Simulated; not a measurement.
## TiC: electronic free energy of the static lattice less the lowest against volume, fitted and tested on a withheld row

The database entry behind the starting cell differs from later determinations by our own check (0.1 to 0.3 % short, probably kX units), so it need not match the best structure at ambient conditions.

System: TiC, 1 Ti and 1 C in the cell, space group Fm-3m. From the study “TiC (Fm-3m): a volume series of phonon spectra”.

Method: DFT LDA, scalar-relativistic, plane waves, PAW; PAW set soft_1. Settings shared by all rows: cutoff 420 eV, 16×16×16 k-mesh, Methfessel-Paxton occupations, smearing width 0.2 eV, search for lower states off, PAW set soft 1.

Each row is one run; the cell is scaled evenly and the fractional positions agree within 0.0002.

Results; the value marked ? is withheld (times on 8 threads of Arm Neoverse V2, shared host):

```csv
volume (Å³/atom),electronic free energy of the static lattice less the lowest (meV/atom),time
9.3791,6.16,0.49 s
9.5242,0.08,0.5 s
9.8143,0.00,1.1 s
9.9593,?,0.5 s
10.153,17.77,0.5 s
```

What electronic free energy of the static lattice less the lowest should the row at volume = 9.9593 Å³/atom hold? Fit a suitable law to the other rows.

**Law.** Energy against volume follows the Birch–Murnaghan form, which is a polynomial in the Eulerian strain: second order (which fixes B′ at 4), a parabola in t = (V/9.8143)^(−2/3) − 1. In symbols, E = c0 + c1 t + c2 t², with electronic free energy of the static lattice less the lowest in meV/atom.

**Fit.** Least squares on 4 rows gives c0 = 0.0010146, c1 = -375.062 and c2 = 18753.

```csv
volume (Å³/atom),t,computed,fit,computed − fit
9.3791,0.0307,6.16,6.161,-0.001
9.5242,0.020204,0.08,0.078,0.002
9.8143,0,0.00,0.001,-0.001
10.153,-0.022365,17.77,17.770,0.000
```

The slope vanishes at t = 0.01, so the minimum lies at V = 9.8143 × (1 + t)^(−3/2) = 9.669 Å³/atom. There B = V d²E/dV² = (4/9)(1 + t)² (d²E/dt²) / V = 282 GPa.

**Prediction.** At volume = 9.9593 Å³/atom, t = -0.0097299, so the law predicts 5.426 meV/atom. The computed value is 5.43 meV/atom, within one unit of its last digit of the prediction. The row lies between fitted rows, so this is an interpolation.

[Logs are printed without paths, hosts, clocks, repeated set-up lines and the standing remarks that a program may print on its own settings, such as how far it seeks lower states.]

[Hosts, paths, dates, database ids (printed as entryN), source tags and the programs' standing remarks are cut or masked in the printed files.]

[A step with changed settings may run another functional than the one named; its input shows which.]
